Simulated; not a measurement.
## Ba_K in KF (Fm-3m), charge 0

One charge state (0) of a substitutional impurity in KF (Fm-3m), run in a cell of 54 host atoms with 1 K taken out and 1 Ba put in.

Main program and level: unnamed code; plane-wave PAW DFT, PBEsol; relaxation and single points of a defect supercell.

**1. The starting structure**

The cell holds 54 atoms: 26 K, 27 F and 1 Ba. Its edges and angles: a = 11.262 Å, b = 11.262 Å, c = 11.262 Å, α = 60.0°, β = 60.0°, γ = 60.0°. It derives from KF (space group Fm-3m). Nearest the centre at fractional (0.667, 0.667, 0.333): Ba51 at 0.00 Å, F28 at 2.65 Å, F34 at 2.65 Å, F32 at 2.65 Å, F44 at 2.65 Å, F46 at 2.65 Å, F50 at 2.65 Å, K13 at 3.75 Å.

Coordinates:

```xyz
54
Lattice="0.0000 7.9632 7.9632 7.9632 0.0000 7.9632 7.9632 7.9632 0.0000" Properties=species:S:1:pos:R:3 pbc="T T T"
K     0.0000    0.0000    0.0000
F     2.6544    2.6544    2.6544
K     2.6544    2.6544    0.0000
F     5.3088    5.3088    2.6544
K     5.3088    5.3088    0.0000
F     7.9632    7.9632    2.6544
K     2.6544    0.0000    2.6544
F     5.3088    2.6544    5.3088
K     5.3088    2.6544    2.6544
F     7.9632    5.3088    5.3088
K     7.9632    5.3088    2.6544
F    10.6177    7.9632    5.3088
K     5.3088    0.0000    5.3088
F     7.9632    2.6544    7.9632
K     7.9632    2.6544    5.3088
F    10.6177    5.3088    7.9632
K    10.6177    5.3088    5.3088
F    13.2721    7.9632    7.9632
K     0.0000    2.6544    2.6544
F     2.6544    5.3088    5.3088
K     2.6544    5.3088    2.6544
F     5.3088    7.9632    5.3088
K     5.3088    7.9632    2.6544
F     7.9632   10.6177    5.3088
K     2.6544    2.6544    5.3088
F     5.3088    5.3088    7.9632
K     5.3088    5.3088    5.3088
F     7.9632    7.9632    7.9632
K     7.9632    7.9632    5.3088
F    10.6177   10.6177    7.9632
K     5.3088    2.6544    7.9632
F     7.9632    5.3088   10.6177
K     7.9632    5.3088    7.9632
F    10.6177    7.9632   10.6177
K    10.6177    7.9632    7.9632
F    13.2721   10.6177   10.6177
K     0.0000    5.3088    5.3088
F     2.6544    7.9632    7.9632
K     2.6544    7.9632    5.3088
F     5.3088   10.6177    7.9632
K     5.3088   10.6177    5.3088
F     7.9632   13.2721    7.9632
K     2.6544    5.3088    7.9632
F     5.3088    7.9632   10.6177
K     5.3088    7.9632    7.9632
F     7.9632   10.6177   10.6177
K     7.9632   10.6177    7.9632
F    10.6177   13.2721   10.6177
K     5.3088    5.3088   10.6177
F     7.9632    7.9632   13.2721
Ba    7.9632    7.9632   10.6177
F    10.6177   10.6177   13.2721
K    10.6177   10.6177   10.6177
F    13.2721   13.2721   13.2721
```

Known beforehand: the electronic dielectric constant, 2.02, and the static one, 6.21, computed on the host (DFPT, PBEsol).

The cell's shortest repeat is 11.3 Å.

The run is spin-polarised, with the moment locked to 1 μB.

**2. Relaxation, PBEsol**

Each atom starts 0.05 Å or so off its site in a random direction: a symmetric start keeps its symmetry, and would miss off-centre moves and Jahn–Teller distortions. Forces are taken at one point at (¼, ¼, ¼). The electron count is odd, so at least one spin is unpaired; this run locks the moment at 1 μB.

q0_M1.relax/input.yaml

```yaml
crystal:
  lattice:
    - [0.0, 2.6544134, 2.6544134]
    - [2.6544134, 0.0, 2.6544134]
    - [2.6544134, 2.6544134, 0.0]
  atoms:
    - { symbol: K, position: [0.0, 0.0, 0.0] }
    - { symbol: F, position: [0.5, 0.5, 0.5] }
  supercell: [3, 3, 3]
  defects: [{ substitution: { at: 50, symbol: Ba } }]
basis:
  ecutwfc: 420
  xc_grid: 2
hamiltonian:
  xc: pbesol
  pseudopotentials: { kind: paw, paw: { folder: soft_1 }, xc_functional: pbe }
kpoints:
  mp_grid: { grid: [1, 1, 1], shift: [0.25, 0.25, 0.25] }
magnetization:
  spin_polarized: true
  initial_magnetization: 1
  spin_locking: { lock_magnetization: hard }
scf:
  occupations: { method: fixed }
  max_iter: 80
output:
  forces: true
  charged_corrections: { epsilon: 2.02, static_epsilon: 6.21 }
relax:
  f_tol: 0.02
  max_steps: 80
  random_displacement: { amplitude: 0.05, seed: 6284 }
checkpoint:
  write: "../q0_M1.relax.run"
  compress: false
  write_wavefunctions: true
  write_every: 100000
```

Started as:

```
dft run input.yaml --threads 4 --pin off --max-ram 7536MiB --backend cpu --events-out ev --progress --plain --runs-dir out
```

Numbers of over 12 decimals in the logs are rounded to 6 here.

Log:

```text
[... repeated set-up lines and file paths are left out, and long positions are rounded to six places ...]
Engine: dft, x86_64-unknown-linux-gnu
Pseudopotentials: kind: paw
Pseudopotential: K, paw, valence charge 9, recommended cutoff 420 eV (normal), soft_1/K.paw
Pseudopotential: F, paw, valence charge 7, recommended cutoff 420 eV (normal), soft_1/F.paw
Pseudopotential: Ba, paw, valence charge 10, recommended cutoff 420 eV (normal), soft_1/Ba.paw
Functional definition: PBEsol
  exchange = pbesol_x
  correlation = pbesol_c
Crystal: 54 atoms, lattice volume = 1009.949 Å³
Basis set: ecut = 420 eV, 19795 PW (Γ), exchange–correlation on 160×160×160 points (8 copies of the dense FFT grid, shifted against one another)
Bands: 271, of which v1, the nominal top of the filled ones, is band 217 counted from 1 (216 counted from 0)
Symmetry: 1 space group operations
k-points: 1
Non-local potential: K, projectors of the file, l = 0: 3, l = 1: 2, l = 2: 2
Non-local potential: F, projectors of the file, l = 0: 2, l = 1: 2, l = 2: 1
Non-local potential: Ba, projectors of the file, l = 0: 3, l = 1: 2, l = 2: 2, l = 3: 2
PAW form: soft (Blöchl's): semilocal exchange-correlation on the pseudo side does not see the compensation charge
PAW frozen core: K, regenerated for the run's functional, and the local potential with it (the file was generated under x = pbe(κ = 0.804, μ = 0.219515), c = pbe(β = 0.066725))
PAW frozen core: F, regenerated for the run's functional, and the local potential with it (the file was generated under x = pbe(κ = 0.804, μ = 0.219515), c = pbe(β = 0.066725))
PAW frozen core: Ba, regenerated for the run's functional, and the local potential with it (the file was generated under x = pbe(κ = 0.804, μ = 0.219515), c = pbe(β = 0.066725))
PAW one-centre angular grid: K, 110 points (default); XC on 64 Gauss nodes
PAW one-centre angular grid: F, 110 points (default); XC on 64 Gauss nodes
PAW one-centre angular grid: Ba, 194 points (default); XC on 64 Gauss nodes
Initial density: superposition of atomic densities (chi_scale 0.1, normalization cell, long waves kept (reshape's long-wave potential 0.09 eV rms))
Starting moments: Σ|m| = 1 μB on 54 of 54 sites
Initial wavefunctions: pseudopotential atomic-orbital guess
Functional: x = pbesol(κ = 0.804, μ = 0.123457), c = pbesol(β = 0.046)
SCF iter   1: F=—  HF=-67054.960852 eV  |F-HF|=—  |Δ(HF+E_count)|=         —  Δρ=1.09e-1 (↑1.09e-1 ↓1.08e-1)  dr2=4.12e2  dr2_m=7.01e-3  M=1.000 μB ∫|m|=1.001 μB  β_m=0.30  ethr=3.10e-3  ⟨swp⟩=6.0  Hψ=1748  notcnv=0  defer=102
preconditioner: auto → Resta (q_TF=auto, 2.369 Å⁻¹)  ε∞=3.3  [insulator: Δε(μ)=0.184 eV  Ē_g=14.974 eV  n_scr=258 (ndim 8)  ℏωp=22.7 eV  f_vac=0.000  ε∞_Penn≈3.3]
spin=Collinear: Resta preconditioning applied to the charge; magnetization (m = ρ↑ − ρ↓) channel mixes plain (no charge-response kernel on spin).
SCF iter   2: F=—  HF=-66967.914363 eV  |F-HF|=—  |Δ(HF+E_count)|=    8.70e1  Δρ=1.95e-2 (↑1.91e-2 ↓1.95e-2)  dr2=2.18e1  dr2_m=6.23e-3  M=1.000 μB ∫|m|=1.003 μB  β_m=0.32  ethr=3.10e-3  ⟨swp⟩=5.0  Hψ=1467  notcnv=0  defer=102
SCF iter   3: F=—  HF=-66963.205127 eV  |F-HF|=—  |Δ(HF+E_count)|=    4.71e0  Δρ=1.25e-2 (↑1.19e-2 ↓1.25e-2)  dr2=7.90e0  dr2_m=3.43e-3  M=1.000 μB ∫|m|=1.007 μB  β_m=0.61  ethr=3.10e-3  ⟨swp⟩=3.0  Hψ=950  notcnv=0  defer=102
SCF iter   4: F=—  HF=-66961.382091 eV  |F-HF|=—  |Δ(HF+E_count)|=    1.82e0  Δρ=4.03e-3 (↑3.88e-3 ↓4.03e-3)  dr2=4.25e-1  dr2_m=2.26e-4  M=1.000 μB ∫|m|=1.029 μB  β_m=0.74  ethr=1.82e-3  ⟨swp⟩=3.0  Hψ=956  notcnv=0  defer=102
SCF iter   5: F=—  HF=-66961.520761 eV  |F-HF|=—  |Δ(HF+E_count)|=   1.39e-1  Δρ=2.39e-3 (↑2.39e-3 ↓2.39e-3)  dr2=1.50e-1  dr2_m=4.60e-5  M=1.000 μB ∫|m|=1.042 μB  β_m=0.64  ethr=9.81e-5  ⟨swp⟩=3.0  Hψ=901  notcnv=0  defer=104
SCF iter   6: F=—  HF=-66961.514485 eV  |F-HF|=—  |Δ(HF+E_count)|=   6.28e-3  Δρ=4.33e-4 (↑4.33e-4 ↓4.28e-4)  dr2=7.83e-3  dr2_m=1.59e-5  M=1.000 μB ∫|m|=1.045 μB  β_m=0.80  ethr=3.45e-5  ⟨swp⟩=2.5  Hψ=895  notcnv=0  defer=104
SCF iter   7: F=—  HF=-66961.530633 eV  |F-HF|=—  |Δ(HF+E_count)|=   1.61e-2  Δρ=1.18e-4 (↑1.18e-4 ↓1.11e-4)  dr2=7.80e-4  dr2_m=1.45e-6  M=1.000 μB ∫|m|=1.047 μB  β_m=0.90  ethr=1.81e-6  ⟨swp⟩=3.0  Hψ=868  notcnv=0  defer=105
SCF iter   8: F=—  HF=-66961.531687 eV  |F-HF|=—  |Δ(HF+E_count)|=   1.05e-3  Δρ=5.77e-5 (↑5.77e-5 ↓5.51e-5)  dr2=1.04e-4  dr2_m=3.11e-7  M=1.000 μB ∫|m|=1.047 μB  β_m=0.90  ethr=1.80e-7  ⟨swp⟩=2.5  Hψ=811  notcnv=0  defer=105
SCF iter   9: F=—  HF=-66961.531724 eV  |F-HF|=—  |Δ(HF+E_count)|=   3.73e-5  Δρ=4.65e-5 (↑4.65e-5 ↓4.47e-5)  dr2=5.40e-5  dr2_m=9.18e-8  M=1.000 μB ∫|m|=1.047 μB  β_m=0.76  ethr=2.41e-8  ⟨swp⟩=2.0  Hψ=816  notcnv=0  defer=105
SCF iter  10: F=-66961.531719 eV  HF=-66961.531719 eV  |F-HF|=6.50e-7  |Δ(HF+E_count)|=   5.37e-6  Δρ=6.09e-6 (↑6.09e-6 ↓3.98e-6)  dr2=2.01e-6  dr2_m=2.40e-8  M=1.000 μB ∫|m|=1.047 μB  ethr=2.31e-9  ⟨swp⟩=2.0  Hψ=1683  notcnv=0
SCF 1 converged in 10 iterations: F = -66961.531719 eV  dr2 = 2.01e-6
  greatest PAW one-centre occupation: 0.987 electrons in one spin orbital (limit 2), on the K atom at site 34 (counted from 0), in its partial waves of l = 0
relax step   1: F+E_penalty+E_count = -66961.53171931 eV  Δ(F+E_penalty+E_count) = +0.000e0 eV  max|allowed force component| = 6.861e-1 eV/Å  Δτ_max = 0.0000 Å  (10 SCF iters, dr2 threshold 1.00e-5 eV, accepted)
[... the SCF cycles and remarks between the steps are left out from here to the last step ...]
relax step   2: F+E_penalty+E_count = -66961.87955608 eV  Δ(F+E_penalty+E_count) = -3.478e-1 eV  max|allowed force component| = 6.794e-1 eV/Å  Δτ_max = 0.1978 Å  (8 SCF iters, dr2 threshold 2.94e-5 eV, accepted)
relax step   3: F+E_penalty+E_count = -66962.17257656 eV  Δ(F+E_penalty+E_count) = -2.930e-1 eV  max|allowed force component| = 1.210e-2 eV/Å  Δτ_max = 0.0863 Å  (6 SCF iters, dr2 threshold 2.88e-5 eV, accepted)
iter 1 solved again at ethr=3.46e-9 eV; its pass at ethr=3.10e-3 eV (dr2=1.50e-5 eV) is discarded
SCF iter   1: F=—  HF=-66962.172566 eV  |F-HF|=—  |Δ(HF+E_count)|=         —  Δρ=2.46e-5 (↑2.41e-5 ↓2.46e-5)  dr2=1.50e-5  dr2_m=3.28e-8  M=1.000 μB ∫|m|=1.034 μB  β_m=0.30  ethr=3.46e-9  ⟨swp⟩=1.0  Hψ=1394  notcnv=0  defer=104
SCF iter   2: F=—  HF=-66962.172571 eV  |F-HF|=—  |Δ(HF+E_count)|=   4.59e-6  Δρ=1.76e-5 (↑1.74e-5 ↓1.76e-5)  dr2=8.58e-6  dr2_m=1.94e-8  M=1.000 μB ∫|m|=1.034 μB  β_m=0.65  ethr=3.46e-9  ⟨swp⟩=1.5  Hψ=443  notcnv=0  defer=104
SCF iter   3: F=—  HF=-66962.172580 eV  |F-HF|=—  |Δ(HF+E_count)|=   9.33e-6  Δρ=5.80e-6 (↑5.71e-6 ↓5.80e-6)  dr2=1.29e-6  dr2_m=1.08e-9  M=1.000 μB ∫|m|=1.034 μB  β_m=0.63  ethr=1.98e-9  ⟨swp⟩=2.5  Hψ=757  notcnv=0  defer=104
SCF iter   4: F=—  HF=-66962.172581 eV  |F-HF|=—  |Δ(HF+E_count)|=   7.86e-7  Δρ=1.86e-6 (↑1.86e-6 ↓1.79e-6)  dr2=1.58e-7  dr2_m=1.77e-10  M=1.000 μB ∫|m|=1.034 μB  β_m=0.81  ethr=2.97e-10  ⟨swp⟩=2.0  Hψ=821  notcnv=0  defer=104
SCF iter   5: F=-66962.172581 eV  HF=-66962.172581 eV  |F-HF|=2.36e-9  |Δ(HF+E_count)|=   1.03e-7  Δρ=5.79e-7 (↑5.79e-7 ↓5.10e-7)  dr2=1.12e-8  dr2_m=2.03e-11  M=1.000 μB ∫|m|=1.034 μB  ethr=2.31e-11  ⟨swp⟩=3.5  Hψ=1309  notcnv=0
SCF 4 converged in 5 iterations: F = -66962.172581 eV  dr2 = 1.12e-8
relax step   4: F+E_penalty+E_count = -66962.17258082 eV  Δ(F+E_penalty+E_count) = -4.257e-6 eV  max|allowed force component| = 1.203e-2 eV/Å  Δτ_max = 0.0000 Å  (5 SCF iters, accepted)
NSCF: frozen V_eff on 1 k-points
the band table was solved once a step of the walk had ended and its energy, with any forces and stress, was formed, with the checks that follow a solve (2330 applications of the Hamiltonian). They found nothing against the state; [...]
SCF converged after 5 iterations
Magnetization: 1.0000 μB (217.0000 up, 216.0000 down)
Absolute magnetization: 1.0392 μB (∫|ρ↑−ρ↓|, with the PAW one-centre terms)
Spin contamination: 0.0003 ħ² per cell (⟨S²⟩ above its minimum at these occupations)
Per-site moments (μB) at R_I (Å): [(0.00364256, 1.089773), (0.0019992, 1.074724), (0.00370943, 1.094727), [... 51 left out ...]
Free energy (F): -66962.172581 eV
Harris-Foulkes:  -66962.172581 eV  (|F-HF|=2.36e-9)
Internal energy: -66962.172581 eV  (E = F + TS)
E sigma→0 (E₀):  -66962.172581 eV
Fermi energy:    7.911883 (↑ 7.911883, ↓ 1.703109) eV
--- Per-component energies (eV) ---
  E_band       = -3225.197685
  E_kinetic    = 12142.794193
  E_local      = -29524.855831  (includes V_loc(G=0)·N_el)
  E_nonlocal   = 2806.860464
  E_hartree    = 10601.960737
  E_xc         = -5754.458098
  E_vxc        = -7082.604797  (∫ρ·V_xc dr)
  E_paw        = -30264.623457  (= ΣΔE_a)
  E_vpaw       = -2771.336034  (= ΣTr[D̂ρ^β])
  E_aug_tail   = 0.018694  (compensation charges beyond the density's cutoff)
  E_ewald      = -26973.971689
  E_core_change = 4.102407  (= ΣΔE_core)
  E_smearing   = -0.000000  (= −TS)
  E_closure    = 0.000000  (closes the sum)
  Σ components = -66962.172581   (vs F -66962.172581, Δ=0.00e0)
--- Forces (eV/Å), atoms counted from 1 ---
  atom   1  K      0.00163686    -0.00607724     0.00248266
  atom   2  F      0.00451698    -0.00864125    -0.00176665
  [... 25 atoms left out ...]
  atom  28  F     -0.00279908    -0.00639871     0.00397857
  [... 3 atoms left out ...]
  atom  32  F     -0.01021959     0.00256393    -0.00465898
  atom  33  K     -0.00198719    -0.00095489     0.00391351
  atom  34  F      0.00357158     0.00570492     0.00280101
  [... 9 atoms left out ...]
  atom  44  F     -0.00632757    -0.01143501    -0.00046317
  atom  45  K     -0.00283613     0.00830064    -0.00040834
  atom  46  F      0.00835844    -0.00705821     0.00213672
  atom  47  K      0.00215310     0.00297245     0.00094629
  [... 2 atoms left out ...]
  atom  50  F     -0.00102317     0.00352966    -0.00492397
  atom  51  Ba     0.00804552     0.00875741    -0.00612389
  [... 3 atoms left out ...]
  max |Σ_I F_I| component: 6.22e-6 eV/Å
--- Band table (eV) ---
  k-point 0 ↑: bands = ["-24.1732", "-24.1389", "-24.1293", "-24.1278", [... 263 left out ...] "12.0511", "12.1398", "12.1937", "12.3695"]
  k-point 0 ↓: bands = ["-24.1672", "-24.1330", "-24.1235", "-24.1220", [... 263 left out ...] "12.1309", "12.2197", "12.2541", "12.4169"]
--- Relaxed structure (4 steps of the walk, 4 accepted, 0 SCFs on fresh bases) ---
  F+E_penalty+E_count = -66962.17258082 eV   max|allowed force component| = 1.203e-2 eV/Å
  atoms:
    - { symbol: K, position: [0.001084, 0.000817, -0.000646] }
    - { symbol: F, position: [0.167117, 0.166360, 0.165889] }
    [... 25 atoms left out ...]
    - { symbol: F, position: [0.506110, 0.505944, 0.494081] }
    [... 3 atoms left out ...]
    - { symbol: F, position: [0.505811, 0.827769, 0.172850] }
    - { symbol: K, position: [0.326540, 0.666920, 0.333443] }
    - { symbol: F, position: [0.506114, 0.827199, 0.493890] }
    [... 9 atoms left out ...]
    - { symbol: F, position: [0.827359, 0.505708, 0.173333] }
    - { symbol: K, position: [0.666458, 0.326851, 0.333351] }
    - { symbol: F, position: [0.827577, 0.505947, 0.493784] }
    - { symbol: K, position: [0.666697, 0.326685, 0.673195] }
    [... 2 atoms left out ...]
    - { symbol: F, position: [0.827272, 0.827527, 0.172951] }
    - { symbol: Ba, position: [0.666646, 0.666787, 0.333150] }
    [... 3 atoms left out ...]
```

The job ended after 2 min (4 threads of Intel Xeon Platinum 8259CL at 2.50GHz (Skylake/Cascade Lake), shared host; peak memory 3.1 GiB; 7.5 min of CPU time).

Relaxation path:

| step | energy less that of the first step (eV) | largest force component (eV/Å) |
| --- | --- | --- |
| 1 | 0.0000 | 0.6861 |
| 2 | -0.3478 | 0.6794 |
| 3 | -0.6409 | 0.0121 |
| 4 | -0.6409 | 0.0120 |

The atoms that moved most (Å, from the sites as typed, ahead of the random displacement):

| atom | dx | dy | dz | length |
| --- | --- | --- | --- | --- |
| F34 | -0.099 | -0.001 | -0.001 | 0.099 |
| F44 | 0.097 | 0.004 | -0.003 | 0.098 |
| F46 | -0.003 | -0.097 | 0.001 | 0.097 |
| F28 | -0.001 | 0.000 | 0.095 | 0.095 |
| F50 | 0.003 | 0.000 | -0.095 | 0.095 |
| F32 | 0.004 | 0.094 | 0.001 | 0.094 |
| K21 | 0.054 | -0.054 | 0.002 | 0.076 |
| K33 | 0.002 | -0.055 | -0.053 | 0.076 |

The largest force component ends at 0.0120 eV/Å, within the tolerance of 0.02 eV/Å. The energy fell by 0.64 eV, counted from the randomly displaced start.

Neighbours of Ba51 at the end:

| atom | distance (Å) |
| --- | --- |
| F44 | 2.555 |
| F32 | 2.557 |
| F34 | 2.557 |
| F50 | 2.559 |
| F28 | 2.559 |
| F46 | 2.561 |
| K37 | 3.825 |
| K13 | 3.825 |
| K49 | 3.826 |
| K39 | 3.826 |
| K33 | 3.828 |
| K15 | 3.828 |
| K45 | 3.828 |
| K9 | 3.828 |
| K21 | 3.829 |
| K53 | 3.829 |

(Continued in part 2 of 2.)

[Logs are printed without paths, hosts, clocks, repeated set-up lines and the standing remarks that a program may print on its own settings, such as how far it seeks lower states.]

[Hosts, paths, dates, database ids (printed as entryN), source tags and the programs' standing remarks are cut or masked in the printed files.]

[A defect's name tells the site on which it was built; relaxed atoms can leave that site.]

[For some hosts the program warned that the k-mesh of the response run may be too coarse for force constants and the static dielectric constant; such warnings are not shown here.]
